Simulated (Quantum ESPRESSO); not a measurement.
## MgO (Periclase): potentials for phonons

Wanted: the same phonon run on MgO (Periclase) at several levels.

Method: DFT LDA, scalar-relativistic, plane waves, PseudoDojo norm-conserving pseudopotentials, in Quantum ESPRESSO 7.5.

The experiments to compare with:

For MgO, rocksalt (polycrystalline end member, 300 K), “Disentangling orbital and spin exchange interactions for Co2+ on a rocksalt lattice” (2018, arxiv:1807.05012) gives, by powder X-ray diffraction: lattice constant a (cubic cell parameter) 4.2118 ± 0.0001 Å [room-temperature value].

For MgO, rocksalt (wedged single crystal slab, 295 K), “Infrared Optical Properties of Ferropericlase (Mg1-xFexO): Experiment and Theory” (2007, arxiv:0704.2267) gives, by infrared reflectance, oscillator fit: ε∞ (high-frequency dielectric constant) 2.95 ± 0.1; infrared mode (TO phonon at Gamma (T1u)) 396.5 cm⁻¹.

Most raw output is cut from this account.

The database entry behind the starting cell differs from later determinations by our own check (about 0.1 % long), so it need not match the best structure at ambient conditions.

## 1. Starting point

Symmetry: Fm-3m, No. 225, cubic system. Conventional cell: a = 4.217 Å, b = 4.217 Å, c = 4.217 Å, α = 90.00°, β = 90.00°, γ = 90.00°. Mg has 6 O at 2.11 Å nearest. O has 6 Mg at 2.11 Å nearest. Farther neighbours and most contacts between anions are not listed.

## 2. A probe with smearing

A cheap run with smearing and empty bands tells whether the crystal has a gap, which decides between fixed occupations and smearing later on.

probe.in reads:

```
&control
   calculation = 'scf'
   prefix = 'x'
   outdir = './tmp'
   pseudo_dir = './pseudo'
   tprnfor = .true.
   tstress = .true.
   verbosity = 'high'
/
&system
   ibrav = 0
   nat = 2
   ntyp = 2
   ecutwfc = 84.0
   occupations = 'smearing'
   smearing = 'gaussian'
   degauss = 0.01
/
&electrons
   conv_thr = 1.0d-07
   mixing_beta = 0.7
   electron_maxstep = 100
/
ATOMIC_SPECIES
 Mg     24.3050  Mg.upf
 O      15.9990  O.upf
CELL_PARAMETERS angstrom
     0.000000000    2.108500000    2.108500000
     2.108500000    0.000000000    2.108500000
     2.108500000    2.108500000    0.000000000
ATOMIC_POSITIONS crystal
 Mg     0.000000000   0.000000000   0.000000000
 O      0.500000000   0.500000000   0.500000000
K_POINTS automatic
 8 8 8 0 0 0
```

Command:

```sh
$ OMP_NUM_THREADS=1 mpirun -n 4 pw.x -nk 4 -in probe.in > probe.out
```

Wall time 2.9 s (4 MPI ranks of Arm Neoverse V1, shared host); 11 s of CPU time.

This step gave:

```
volume per atom   : 9.374 Å³
pressure          : -6.528 GPa
gap on the k-mesh : 4.655 eV
```

A gap of 4.7 eV opens on this mesh, so the crystal is taken as an insulator; the start stands at -6.5 GPa.

## 3. Relaxation

The relaxation runs at a cutoff a fifth above that of the response, since stress converges more slowly with the basis than frequencies do. Forces and stress are brought to rest with tight thresholds.

relax.in reads:

```
&control
   calculation = 'vc-relax'
   prefix = 'x'
   outdir = './tmp'
   pseudo_dir = './pseudo'
   tprnfor = .true.
   tstress = .true.
   forc_conv_thr = 2.0d-05
   etot_conv_thr = 1.0d-07
   nstep = 40
/
&system
   ibrav = 0
   nat = 2
   ntyp = 2
   ecutwfc = 101
   occupations = 'fixed'
   nbnd = 10
/
&electrons
   conv_thr = 1.0d-11
   mixing_beta = 0.7
   electron_maxstep = 100
/
&ions
/
&cell
   press_conv_thr = 0.2
/
ATOMIC_SPECIES
 Mg     24.3050  Mg.upf
 O      15.9990  O.upf
CELL_PARAMETERS angstrom
     0.000000000    2.108500000    2.108500000
     2.108500000    0.000000000    2.108500000
     2.108500000    2.108500000    0.000000000
ATOMIC_POSITIONS crystal
 Mg     0.000000000   0.000000000   0.000000000
 O      0.500000000   0.500000000   0.500000000
K_POINTS automatic
 8 8 8 0 0 0
```

Command:

```sh
$ OMP_NUM_THREADS=1 mpirun -n 4 pw.x -nk 4 -in relax.in > relax.out
```

It took 15 s on 4 MPI ranks; 60 s of CPU time.

The steps of the relaxation:

| step | energy less that of the first step (eV) | largest force (eV/Å) | pressure (GPa) | volume (Å³) |
| --- | --- | --- | --- | --- |
| 1 | 0.0000 | 0.0000 | -6.43 | 18.75 |
| 2 | -0.0149 | 0.0000 | -1.29 | 18.14 |
| 3 | -0.0155 | 0.0000 | 0.09 | 17.99 |
| 4 | -0.0155 | 0.0000 | 0.00 | 18.00 |
| 5 | -0.0155 | 0.0000 | 0.00 | 18.00 |
| 6 | -0.0155 | 0.0000 | 0.00 | 18.00 |

| conventional cell, symmetrised | before | after | change |
| --- | --- | --- | --- |
| a (Å) | 4.217 | 4.160 | -1.3 % |
| b (Å) | 4.217 | 4.160 | -1.3 % |
| c (Å) | 4.217 | 4.160 | -1.3 % |
| volume (Å³/atom) | 9.37 | 9.00 | -4.0 % |

The relaxed structure:

```xyz
2
Lattice="0.0000 2.0802 2.0802 2.0802 0.0000 2.0802 2.0802 2.0802 0.0000" Properties=species:S:1:pos:R:3 pbc="T T T"
Mg    0.0000    0.0000    0.0000
O     2.0802    2.0802    2.0802
```

The last row of the table of steps is pw.x's closing run on a basis chosen anew for the final cell, so its energy can jump.

This step gave:

- volume per atom: 9.001 Å³
- pressure: -0.004 GPa
- gap on the k-mesh: 5.062 eV

The volume changes by -4.0 % from the cell with which this run began.

## 4. Ground state

Perturbation theory inherits every error of the wavefunctions, so the threshold is set near the limit of the arithmetic. With a gap, occupations are fixed, which also allows the response to an electric field.

scf.in reads:

```
&control
   calculation = 'scf'
   prefix = 'x'
   outdir = './tmp'
   pseudo_dir = './pseudo'
   tprnfor = .true.
   tstress = .true.
/
&system
   ibrav = 0
   nat = 2
   ntyp = 2
   ecutwfc = 84.0
   occupations = 'fixed'
   nbnd = 10
/
&electrons
   conv_thr = 1.0d-12
   mixing_beta = 0.7
   electron_maxstep = 100
/
ATOMIC_SPECIES
 Mg     24.3050  Mg.upf
 O      15.9990  O.upf
CELL_PARAMETERS angstrom
     0.000000000    2.080161141    2.080161141
     2.080161141    0.000000000    2.080161141
     2.080161141    2.080161141    0.000000000
ATOMIC_POSITIONS crystal
 Mg     0.000000000   0.000000000   0.000000000
 O      0.500000000   0.500000000   0.500000000
K_POINTS automatic
 8 8 8 0 0 0
```

Command:

```sh
$ OMP_NUM_THREADS=1 mpirun -n 4 pw.x -nk 4 -in scf.in > scf.out
```

Elapsed: 3.8 s, on 4 MPI ranks; 15 s of CPU time.

Numbers from this step:

| Item | Value |
| --- | --- |
| pressure | -0.065 GPa |

The cell stands at -0.065 GPa, close enough for phonons.

## 5. Linear response at Γ

At q = 0 one unit cell holds all displacements; symmetry groups them into irreducible representations that are solved one by one. The response to a field gives ε∞ and the Born charges, which polar modes need.

ph.in reads:

```
phonons
&inputph
   prefix = 'x'
   outdir = './tmp'
   fildyn = 'g.dyn'
   tr2_ph = 1.0d-18
   epsil = .true.
/
0.000000000000 0.000000000000 0.000000000000
```

Command:

```sh
$ OMP_NUM_THREADS=1 mpirun -n 4 ph.x -nk 4 -in ph.in > ph.out
```

Wall time 53 s (4 MPI ranks); 3.5 min of CPU time.

Read from the output:

```yaml
miss_of_the_charge_sum_rule: 4.10e-4 e
largest_acoustic_frequency_at_the_zone_centre_before_the_sum_rule: 3.33 cm⁻¹
highest_optical_zone_centre_mode_no_lo_to_term: 409.2 cm⁻¹
lowest_optical_zone_centre_mode: 409.2 cm⁻¹
mean_high_frequency_dielectric_constant: 3.171
largest_born_charge_in_size_third_of_the_trace: 1.972 e
```

Born charge (rows field, columns displacement), before the sum rule (e), principal values of the symmetric part by kind of site:

| atom | atoms with these values | low | middle | high | mean |
| --- | --- | --- | --- | --- | --- |
| Mg1 | 1 | 1.97 | 1.97 | 1.97 | 1.97 |
| O2 | 1 | -1.97 | -1.97 | -1.97 | -1.97 |

In full for O2:

```
-1.97  0.00  0.00
 0.00 -1.97  0.00
 0.00  0.00 -1.97
```

High-frequency dielectric tensor:

```
3.17 0.00 0.00
0.00 3.17 0.00
0.00 0.00 3.17
```

The acoustic modes at Γ come out as far as 3.3 cm⁻¹ from zero, where they should vanish, a small numerical error; the Born charges miss their sum rule by 4.1e-4 e, which is good.

## 6. Zone-centre analysis

A rigid shift of the crystal must cost nothing, but grids and finite bases break this; the acoustic sum rule is imposed before the matrix is diagonalised again. With Born charges the intensities follow, and the static dielectric tensor.

dynmat.in reads:

```
&input
   fildyn = 'g.dyn'
   asr = 'simple'
   fileig = 'dynmat.eig'
   lperm = .true.
/
```

Command:

```sh
$ dynmat.x -in dynmat.in > dynmat.out
```

Wall time 0.45 s (1 thread).

Numbers from this step:

| Item | Value |
| --- | --- |
| mean static dielectric constant | 9.751 |

Unit eigenvectors of the mass-weighted matrix after the sum rule; no LO-TO term. The modes at Γ (shares of kinetic energy by element, %):

| mode | frequency (cm⁻¹) | symmetry | Mg % | O % |
| --- | --- | --- | --- | --- |
| 1 | 0.0 | acoustic | 60 | 40 |
| 2 | 0.0 | acoustic | 60 | 40 |
| 3 | 0.0 | acoustic | 60 | 40 |
| 4 | 409.2 | T1u | 40 | 60 |
| 5 | 409.2 | T1u | 40 | 60 |
| 6 | 409.2 | T1u | 40 | 60 |

Displacements in mode 5 (409.2 cm⁻¹), the largest set to 1:
```
Mg1  0.00  0.00 -0.66
O2   0.00  0.00  1.00
```

Degenerate modes summed, no LO-TO term. Infrared lines, with heights relative to the strongest:

| position (cm⁻¹) | lines merged | label | IR intensity, relative |
| --- | --- | --- | --- |
| 409 | 3 | T1u | 100 |

Static dielectric tensor (ions relaxed, fixed cell):

```
9.75 0.00 0.00
0.00 9.75 0.00
0.00 0.00 9.75
```

The rule moves no optical mode by more than 0.1 cm⁻¹.

## 7. The LO-TO splitting (1 0 0)

A longitudinal polar mode sets up a macroscopic field that stiffens it; the term hangs on the direction from which q goes to zero.

dynmat.in reads:

```
&input
   fildyn = 'g.dyn'
   asr = 'simple'
   fileig = 'dynmat.eig'
   q(1) = 1.0
   q(2) = 0.0
   q(3) = 0.0
/
```

Command:

```sh
$ dynmat.x -in dynmat.in > dynmat.out
```

The job ended after 0.45 s (1 thread).

This step gave:

```
highest mode moved by the LO-TO term : 717.5 cm⁻¹
```

Zone-centre frequencies as printed; negative means imaginary. Modes:

| mode | frequency (cm⁻¹) |
| --- | --- |
| 1 | 0 |
| 2 | 0 |
| 3 | 0 |
| 4 | 409.2 |
| 5 | 409.2 |
| 6 | 717.5 |

The field moves one mode, from 409 to 718 cm⁻¹; the others stay.

## 8. Relaxing the cell and atoms, LDA, GBRV ultrasoft

Each level has its own equilibrium cell, and frequencies belong to that cell.

The potential files change with the level, under the same file names as before.

This step: DFT LDA, scalar-relativistic, plane waves, GBRV ultrasoft pseudopotentials (Quantum ESPRESSO 7.5).

Changes to relax.in since step 3:

```diff
@@ -15,3 +15,4 @@
    ntyp = 2
-   ecutwfc = 101
+   ecutwfc = 54
+   ecutrho = 324.0
    occupations = 'fixed'
@@ -33,5 +34,5 @@
 CELL_PARAMETERS angstrom
-     0.000000000    2.108500000    2.108500000
-     2.108500000    0.000000000    2.108500000
-     2.108500000    2.108500000    0.000000000
+     0.000000000    2.080161141    2.080161141
+     2.080161141    0.000000000    2.080161141
+     2.080161141    2.080161141    0.000000000
 ATOMIC_POSITIONS crystal
```

Command:

```sh
$ OMP_NUM_THREADS=1 mpirun -n 4 pw.x -nk 4 -in relax.in > relax.out
```

Elapsed: 4.9 s, on 4 MPI ranks; 19 s of CPU time.

Little changed from the start: no atom moved by 0.005 Å and no cell edge by 0.1 %.

Read from the output:

```yaml
volume_per_atom: 9.010 Å³
pressure: 0.006000 GPa
gap_on_the_k_mesh: 5.040 eV
```

## 9. Self-consistent run for the response, LDA, GBRV ultrasoft

Changes to scf.in since step 4:

```diff
@@ -12,3 +12,4 @@
    ntyp = 2
-   ecutwfc = 84.0
+   ecutwfc = 45.0
+   ecutrho = 270.0
    occupations = 'fixed'
@@ -25,5 +26,5 @@
 CELL_PARAMETERS angstrom
-     0.000000000    2.080161141    2.080161141
-     2.080161141    0.000000000    2.080161141
-     2.080161141    2.080161141    0.000000000
+     0.000000000    2.080857497    2.080857497
+     2.080857497    0.000000000    2.080857497
+     2.080857497    2.080857497    0.000000000
 ATOMIC_POSITIONS crystal
```

Command:

```sh
$ OMP_NUM_THREADS=1 mpirun -n 4 pw.x -nk 4 -in scf.in > scf.out
```

Wall time 2 s (4 MPI ranks); 7.8 s of CPU time.

Read from the output:

```
pressure          : 0.03 GPa
gap on the k-mesh : 5.039 eV
```

## 10. Linear response at Γ, LDA, GBRV ultrasoft

It starts from a fresh copy of the ground state of step 9.

ph.in is that of step 5.

Command:

```sh
$ OMP_NUM_THREADS=1 mpirun -n 4 ph.x -nk 4 -in ph.in > ph.out
```

Run time: 23 s. Hardware: 4 MPI ranks; 92 s of CPU time.

Read from the output:

```yaml
miss_of_the_charge_sum_rule: 9.10e-4 e
largest_acoustic_frequency_at_the_zone_centre_before_the_sum_rule: -7.07 cm⁻¹
highest_optical_zone_centre_mode_no_lo_to_term: 409.5 cm⁻¹
lowest_optical_zone_centre_mode: 409.5 cm⁻¹
mean_high_frequency_dielectric_constant: 3.186
```

Born charge (rows field, columns displacement), before the sum rule (e), principal values of the symmetric part by kind of site:

| atom | atoms with these values | low | middle | high | mean |
| --- | --- | --- | --- | --- | --- |
| Mg1 | 1 | 1.97 | 1.97 | 1.97 | 1.97 |
| O2 | 1 | -1.97 | -1.97 | -1.97 | -1.97 |

In full for O2:

```
-1.97  0.00  0.00
 0.00 -1.97  0.00
 0.00  0.00 -1.97
```

The acoustic modes at Γ come out as far as 7.1 cm⁻¹ from zero, where they should vanish, a small numerical error; the Born charges miss their sum rule by 9.1e-4 e, which is good.

## 11. Modes with the sum rule, LDA, GBRV ultrasoft

dynmat.in reads:

```
&input
   fildyn = 'g.dyn'
   asr = 'simple'
   fileig = 'dynmat.eig'
   lperm = .true.
/
```

Command:

```sh
$ dynmat.x -in dynmat.in > dynmat.out
```

Wall time 0.45 s (1 thread).

Read from the output:

```
mean static dielectric constant : 9.744
```

Unit eigenvectors of the mass-weighted matrix after the sum rule; no LO-TO term. The modes at Γ (shares of kinetic energy by element, %):

| mode | frequency (cm⁻¹) | symmetry | Mg % | O % |
| --- | --- | --- | --- | --- |
| 1 | 0.0 | acoustic | 60 | 40 |
| 2 | 0.0 | acoustic | 60 | 40 |
| 3 | 0.0 | acoustic | 60 | 40 |
| 4 | 409.5 | T1u | 40 | 60 |
| 5 | 409.5 | T1u | 40 | 60 |
| 6 | 409.5 | T1u | 40 | 60 |

With LDA and GBRV ultrasoft the highest optical mode lies at 410 cm⁻¹, +0.1 % from the first level, in a cell 0.1 % larger.

## 12. The LO-TO splitting (0 0 1)

dynmat.in reads:

```
&input
   fildyn = 'g.dyn'
   asr = 'simple'
   fileig = 'dynmat.eig'
   q(1) = 0.0
   q(2) = 0.0
   q(3) = 1.0
/
```

Command:

```sh
$ dynmat.x -in dynmat.in > dynmat.out
```

Elapsed: 0.45 s, on 1 thread.

Numbers from this step:

```
highest mode moved by the LO-TO term : 716.2 cm⁻¹
```

Zone-centre frequencies as printed; negative means imaginary. Modes:

| mode | frequency (cm⁻¹) |
| --- | --- |
| 1 | 0 |
| 2 | 0 |
| 3 | 0 |
| 4 | 409.5 |
| 5 | 409.5 |
| 6 | 716.2 |

The field moves one mode, from 410 to 716 cm⁻¹; the others stay.

## 13. The ladder

Simple sum rule. Levels:

| functional | potentials | ecutwfc (Ry) | k mesh | volume (Å³/atom) | pressure (GPa) | gap (eV) | optical mode 1 (cm⁻¹) | optical mode 2 (cm⁻¹) | optical mode 3 (cm⁻¹) | mean ε∞ | CPU time (s) |
| --- | --- | --- | --- | --- | --- | --- | --- | --- | --- | --- | --- |
| LDA | PseudoDojo norm-conserving | 84 | 8x8x8 | 9.001 | -0.07 | 5.062 | 409.2 | 409.2 | 409.2 | 3.171 | 226.1 |
| LDA | GBRV ultrasoft | 45 | 8x8x8 | 9.01 | 0.03 | 5.039 | 409.5 | 409.5 | 409.5 | 3.186 | 99.7 |

## 14. Results

```
space group after relaxation                                                        : Fm-3m
volume per atom                                                                     : 9.00 Å³
gap on the k-mesh                                                                   : 5.06 eV
highest optical zone-centre mode (no LO-TO term)                                    : 409.2 cm⁻¹
highest mode moved by the LO-TO term                                                : 717.5 cm⁻¹
mean high-frequency dielectric constant                                             : 3.17
largest Born charge in size (third of the trace)                                    : 1.97 e
mean static dielectric constant                                                     : 9.75
imaginary optical modes at the zone centre, first level (no q mesh in this session) : none
highest listed optical mode, LDA with PseudoDojo NC                                 : 409.2 cm⁻¹
highest listed optical mode, LDA with GBRV ultrasoft                                : 409.5 cm⁻¹
```

What this shows: Counted from their means, the levels span 0.1 % in volume and 0.1 % in the highest listed mode, with one functional throughout. Left out of this account: PBE with PseudoDojo NC, since it is gradient-corrected and no frozen-mode check or second program bears its response out. What is said of the levels holds for those shown. At the LDA level the optical modes of MgO (Periclase) at the zone centre (no LO-TO term) lie at 409 cm⁻¹. Along the directions run, the highest mode that the macroscopic field moves lies at 717 cm⁻¹. Lattice motion raises the mean dielectric constant from 3.171 to 9.751. The Born charge of O is -1.972 e against a formal charge of -2, close to the ionic value. The Lyddane-Sachs-Teller relation holds: (ωLO/ωTO)² is 3.07 and ε₀/ε∞ is 3.07. These are harmonic frequencies at zero temperature: anharmonic shifts and linewidths and thermal expansion are left out. The LDA runs differ in the fit of the correlation energy, Perdew-Zunger in some and Perdew-Wang in others.

Calculation against experiment:

```
                                      quantity  measured  LDA PseudoDojo norm-conserving, Quantum ESPRESSO  LDA GBRV ultrasoft, Quantum ESPRESSO
                        lattice constant a (Å)    4.2118                                    4.160 (-1.2 %)                        4.162 (-1.2 %)
                       ε∞ (mean of the tensor)      2.95                                     3.17 (+7.5 %)                         3.19 (+8.0 %)
infrared mode, TO phonon at Gamma (T1u) (cm⁻¹)     396.5                                      409 (+3.2 %)                          410 (+3.3 %)
```

Measured values from arxiv:1807.05012 (2018) and arxiv:0704.2267 (2007).

How well it matches: The lattice constant a is off by -1.2 % at LDA PseudoDojo norm-conserving, Quantum ESPRESSO: fair agreement. The ε∞ is off by +7.5 % at LDA PseudoDojo norm-conserving, Quantum ESPRESSO: fair agreement. The infrared mode is off by +3.2 % at LDA PseudoDojo norm-conserving, Quantum ESPRESSO: fair agreement. The grades are ours: good and fair within 0.7 and 1.5 % for the lattice constant a, 7 and 18 % for the ε∞ and 3 and 7 % for the infrared mode. Zero-point motion and thermal expansion (measured at up to 300 K) are not in the computed lattice constants and infrared mode.

[Host names and launcher messages were left out of these logs when they were recorded.]

[Logs are printed without paths, hosts, clocks, repeated set-up lines and the standing remarks that a program may print on its own settings, such as how far it seeks lower states.]

[Hosts, paths, dates, database ids (printed as entryN), source tags and the programs' standing remarks are cut or masked in the printed files.]
